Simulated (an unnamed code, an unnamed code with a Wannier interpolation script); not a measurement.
# Settings in Wannier-interpolated G0W0: GaBO3 (R-3c)

How do the Wannier model and the GW settings move the interpolated bands of GaBO3 (R-3c)?

Calculated with the unnamed code; maximally localised Wannier functions, LDA, plane waves, PAW.

Most raw output is cut from this account.

### 1. Starting point

The structure is trigonal, space group R-3c (No. 167). Conventional cell: a = 4.566 Å, b = 4.566 Å, c = 14.176 Å, α = 90.00°, β = 90.00°, γ = 120.00°. Nearest to Ga lie 6 O at 1.99 Å. Nearest to B lie 3 O at 1.38 Å. O has 1 B at 1.38 Å and 2 Ga at 1.99 Å nearest. Farther neighbours and most contacts between anions are not listed.

The cell and positions come from the Crystallography Open Database and are kept as given unless a step says otherwise. The default PAW set here is soft_2. Its files were made with PBE.

### 2. Wannier model on 8×8×8

Localised functions give a small Hamiltonian that interpolates between mesh points at no cost.

File input.yaml:

```yaml
crystal:
  lattice:
    - [2.28295, 1.318061797, 4.7254666667]
    - [-2.28295, 1.318061797, 4.7254666667]
    - [0.0, -2.6361235941, 4.7254666667]
  atoms:
    - { symbol: Ga, position: [0.0, 0.0, 0.0] }
    - { symbol: Ga, position: [0.5, 0.5, 0.5] }
    - { symbol: B, position: [0.25, 0.25, 0.25] }
    - { symbol: B, position: [0.75, 0.75, 0.75] }
    - { symbol: O, position: [0.55201, 0.25, 0.94799] }
    - { symbol: O, position: [0.94799, 0.55201, 0.25] }
    - { symbol: O, position: [0.25, 0.94799, 0.55201] }
    - { symbol: O, position: [0.44799, 0.75, 0.05201] }
    - { symbol: O, position: [0.05201, 0.44799, 0.75] }
    - { symbol: O, position: [0.75, 0.05201, 0.44799] }
kpoints:
  mp_grid: { grid: [4, 4, 4] }
hamiltonian:
  xc: lda
scf:
  occupations: { method: fixed }
  n_extra_bands: 45
output:
  wannier:
    kmesh: [8, 8, 8]
    projections:
      - { species: B, l: p, shell: 2 }
      - { species: Ga, l: s, shell: 4 }
      - { species: Ga, l: p, shell: 4 }
      - { species: O, l: p, shell: 2 }
    minimise: true
    write_hr: true
    seedname: w
    conv_tol: 1.0e-07
    max_iter: 4000
    disentanglement:
      window: [-0.43, 26.5]
      frozen_window: [-0.43, 14.75]
      conv_tol: 1.0e-08
```

Run with:

```console
dft run input.yaml --threads 4 --pin off --max-ram 18432MiB --backend cpu --events-out ev --progress --plain --runs-dir out
```

Elapsed: 42 s, on 4 threads of Arm Neoverse V2, shared host; peak memory 1.6 GiB; 2.3 min of CPU time.

This step gave:

- gauge-invariant spread: 37.51 Å²
- diagonal spread: 0.07119 Å²
- off-diagonal spread: 6.876 Å²
- total spread: 44.46 Å²
- least projectability: 0.1952
- localisation steps: 116
- disentanglement steps: 255
- r.m.s. interpolation error: 2.01e-4 eV
- r.m.s. error near the gap: 2.51e-4 eV

Near the gap the model misses directly solved bands by 0.3 meV r.m.s. and by 2 meV at most in the window tested. This tests the starting bands, not the corrections carried with them.

### 3. Wannier model on 4×4×4

Edit input.yaml of step 2 so:

```diff
@@ -25,3 +25,3 @@
   wannier:
-    kmesh: [8, 8, 8]
+    kmesh: [4, 4, 4]
     projections:
```

Run time: 7.3 s. Hardware: 4 threads; peak memory 0.39 GiB.

Numbers from this step:

```
gauge-invariant spread     : 34.22 Å²
diagonal spread            : 0.06374 Å²
off-diagonal spread        : 6.710 Å²
total spread               : 41.00 Å²
least projectability       : 0.1966
localisation steps         : 105
disentanglement steps      : 75
r.m.s. interpolation error : 0.001890 eV
r.m.s. error near the gap  : 0.002028 eV
```

Near the gap the model misses directly solved bands by 2.0 meV r.m.s. and by 10 meV at most in the window tested. This tests the starting bands, not the corrections carried with them.

Frozen up to 7.27 eV; above it the model need not follow the bands. The electronic bands at the labelled points (eV, zero at the valence-band top; v1 is the highest filled band, c1 the lowest empty one):

| point | v4 | v3 | v2 | v1 | c1 | c2 | c3 | c4 |
| --- | --- | --- | --- | --- | --- | --- | --- | --- |
| Γ | -0.74 | -0.74 | 0.00 | 0.00 | 4.27 | 6.20 | 7.16 | 9.84 |
| halfway | -0.73 | -0.73 | -0.18 | -0.18 | 4.41 | 6.48 | 6.75 | 9.22 |
| T | -0.56 | -0.56 | -0.56 | -0.56 | 5.17 | 5.17 | 8.03 | 8.03 |
| halfway | -0.93 | -0.93 | -0.57 | -0.57 | 5.81 | 5.81 | 8.03 | 8.03 |
| H2 | -0.67 | -0.67 | -0.26 | -0.26 | 6.48 | 6.48 | 7.52 | 7.52 |
| jump to H0 | -0.67 | -0.67 | -0.26 | -0.26 | 6.48 | 6.48 | 7.52 | 7.52 |
| halfway | -0.81 | -0.81 | -0.12 | -0.12 | 6.16 | 6.16 | 7.60 | 7.60 |
| L | -0.95 | -0.95 | -0.16 | -0.16 | 5.92 | 5.92 | 7.68 | 7.68 |
| halfway | -1.11 | -0.52 | -0.43 | -0.08 | 5.28 | 6.48 | 6.51 | 9.81 |
| Γ | -0.74 | -0.74 | 0.00 | 0.00 | 4.27 | 6.20 | 7.16 | 9.84 |
| halfway | -0.92 | -0.63 | -0.31 | -0.15 | 5.57 | 6.28 | 6.82 | 9.47 |
| S0 | -0.94 | -0.64 | -0.23 | -0.08 | 6.35 | 6.64 | 7.26 | 7.70 |
| jump to S2 | -0.94 | -0.64 | -0.23 | -0.08 | 6.35 | 6.64 | 7.26 | 7.70 |
| halfway | -1.01 | -0.77 | -0.37 | -0.09 | 6.33 | 6.97 | 7.38 | 7.79 |
| F | -1.06 | -0.87 | -0.41 | -0.10 | 6.23 | 7.13 | 7.64 | 7.76 |
| halfway | -0.97 | -0.65 | -0.40 | -0.29 | 5.25 | 6.64 | 6.83 | 9.45 |
| Γ | -0.74 | -0.74 | 0.00 | 0.00 | 4.27 | 6.20 | 7.16 | 9.84 |

The same for Kohn-Sham, solved directly:

| point | v4 | v3 | v2 | v1 | c1 | c2 | c3 | c4 |
| --- | --- | --- | --- | --- | --- | --- | --- | --- |
| Γ | -0.74 | -0.74 | 0.00 | 0.00 | 4.27 | 6.20 | 7.16 | 9.84 |
| T | -0.56 | -0.56 | -0.56 | -0.56 | 5.17 | 5.17 | 7.98 | 7.98 |
| H2 | -0.67 | -0.67 | -0.26 | -0.26 | 6.48 | 6.48 | 7.51 | 7.51 |
| H0 | -0.67 | -0.67 | -0.26 | -0.26 | 6.48 | 6.48 | 7.51 | 7.51 |
| L | -0.95 | -0.95 | -0.16 | -0.16 | 5.92 | 5.92 | 7.65 | 7.65 |
| Γ | -0.74 | -0.74 | 0.00 | 0.00 | 4.27 | 6.20 | 7.16 | 9.84 |
| S0 | -0.94 | -0.64 | -0.23 | -0.08 | 6.36 | 6.64 | 7.25 | 7.69 |
| S2 | -0.94 | -0.64 | -0.23 | -0.08 | 6.36 | 6.64 | 7.25 | 7.69 |
| F | -1.06 | -0.87 | -0.41 | -0.10 | 6.23 | 7.13 | 7.64 | 7.76 |
| Γ | -0.74 | -0.74 | 0.00 | 0.00 | 4.27 | 6.20 | 7.16 | 9.84 |

### 4. A faulty Wannier input

Edit input.yaml of step 3 so:

```diff
@@ -37,4 +37,4 @@
     disentanglement:
-      window: [-0.43, 26.5]
-      frozen_window: [-0.43, 14.75]
+      window: [-0.43, 11.75]
+      frozen_window: [-0.43, 11.55]
       conv_tol: 1.0e-08
```

Elapsed: 5 s, on 4 threads; peak memory 0.34 GiB.

The self-consistent loop converged; the step after it was not made. The program's words: output.wannier: at mesh point 0 (counted from 0) output.wannier.disentanglement.window holds 18 states for 32 functions, beside 0 of inner shells that are left out. Raise the window's top, and output.wannier.disentanglement.top_band where it is typed. No Wannier file is written

The fault put into this input: an outer window with too few states.

### 5. G0W0: 4×4×4 mesh, 320 empty bands, screening to 140 eV

G0W0 replaces the xc potential by the self-energy, built once from these orbitals. Only a window of levels is corrected, while the sums run over the empty bands that the input names.

This step: G0W0 on LDA, plane waves, PAW.

input.yaml, the sections that differ from step 4:

```yaml
scf:
  occupations: { method: fixed }
gw:
  n_empty_bands: 320
  ecut_chi: 140.0
  qp_bands: [v18, c3]
  screening: { model: contour_deformation }
# crystal, kpoints, hamiltonian: as in step 4
# output: removed
```

Elapsed: 7.2 min, on 4 threads; peak memory 0.97 GiB.

The G0W0 gap on the mesh is 6.607 eV.

### 6. G0W0: 2×2×2 mesh, 320 empty bands, screening to 140 eV

Edit input.yaml of step 5 so:

```diff
@@ -17,3 +17,3 @@
 kpoints:
-  mp_grid: { grid: [4, 4, 4] }
+  mp_grid: { grid: [2, 2, 2] }
 hamiltonian:
```

It took 24 s on 4 threads; peak memory 0.9 GiB; 89 s of CPU time.

The G0W0 gap on the mesh is 6.596 eV.

### 7. G0W0: 4×4×4 mesh, 149 empty bands, screening to 84 eV, plasmon pole

Edit input.yaml of step 6 so:

```diff
@@ -17,3 +17,3 @@
 kpoints:
-  mp_grid: { grid: [2, 2, 2] }
+  mp_grid: { grid: [4, 4, 4] }
 hamiltonian:
@@ -23,5 +23,5 @@
 gw:
-  n_empty_bands: 320
-  ecut_chi: 140.0
+  n_empty_bands: 149
+  ecut_chi: 84
   qp_bands: [v18, c3]
-  screening: { model: contour_deformation }
+  screening: { model: godby_needs }
```

Wall time 2.7 min (4 threads); peak memory 0.52 GiB; 10 min of CPU time.

The G0W0 gap on the mesh is 6.536 eV.

### 8. Interpolated results

Times are wall times on 4 threads of Arm Neoverse V2, shared host, good to a factor of about two.

| GW mesh | empty bands | cutoff (eV) | frequency | gap on mesh (eV) | gap over zone (eV) | direct gap (eV) | valence width (eV) | GW time |
| --- | --- | --- | --- | --- | --- | --- | --- | --- |
| 4×4×4 | 320 | 140 | contour deformation | 6.607 | 6.607 | 6.607 | 8.027 | 7.2 min |
| 2×2×2 | 320 | 140 | contour deformation | 6.596 | 6.607 | 6.607 | 8.021 | 24 s |
| 4×4×4 | 149 | 84 | plasmon pole | 6.536 | 6.536 | 6.536 | 8.401 | 2.7 min |

### 9. Outcome

| Item | Value |
| --- | --- |
| 4×4×4 mesh, 320 empty bands, screening to 140 eV | 6.61 eV |
| 2×2×2 mesh, 320 empty bands, screening to 140 eV | 6.61 eV |
| 4×4×4 mesh, 149 empty bands, screening to 84 eV, plasmon pole | 6.54 eV |

In words: The largest change, −0.07 eV in the gap over the zone, comes with 4×4×4 mesh, 149 empty bands, screening to 84 eV, plasmon pole. The first run is a reference, not a converged one, and where a row moves several settings no single cause can be named. Rows on another GW mesh add that mesh's corrections to the bands of the one model. Coarser Wannier mesh (4×4×4): the miss near the gap goes from under 1 (the model on 8×8×8) to 2 meV and the total spread from 44.5 to 41.0 Å². With 2×2×2 mesh, 320 empty bands, screening to 140 eV the gap over the zone moves by −0.0004 eV and that on the mesh by −0.01 eV. With 4×4×4 mesh, 149 empty bands, screening to 84 eV, plasmon pole the gap over the zone moves by −0.07 eV and that on the mesh by −0.07 eV. Gaps over the zone and on the mesh differ where an edge lies off the mesh, or where a GW run starts from another density: the starting gap over the zone is 4.270 eV, on the GW meshes it is 4.270 eV and 4.259 eV. The many-body steps are scalar-relativistic: spin-orbit coupling is not in them.

[Paths, hosts, dates, memory and timing lines, banners, echoed tables and standing remarks are left out of the program output.]

[Logs are printed without paths, hosts, clocks, repeated set-up lines and the standing remarks that a program may print on its own settings, such as how far it seeks lower states.]

[Runs of the session that timed out or met a known fault of the program may be left out.]

[Hosts, paths, dates, database ids (printed as entryN), source tags and the programs' standing remarks are cut or masked in the printed files.]
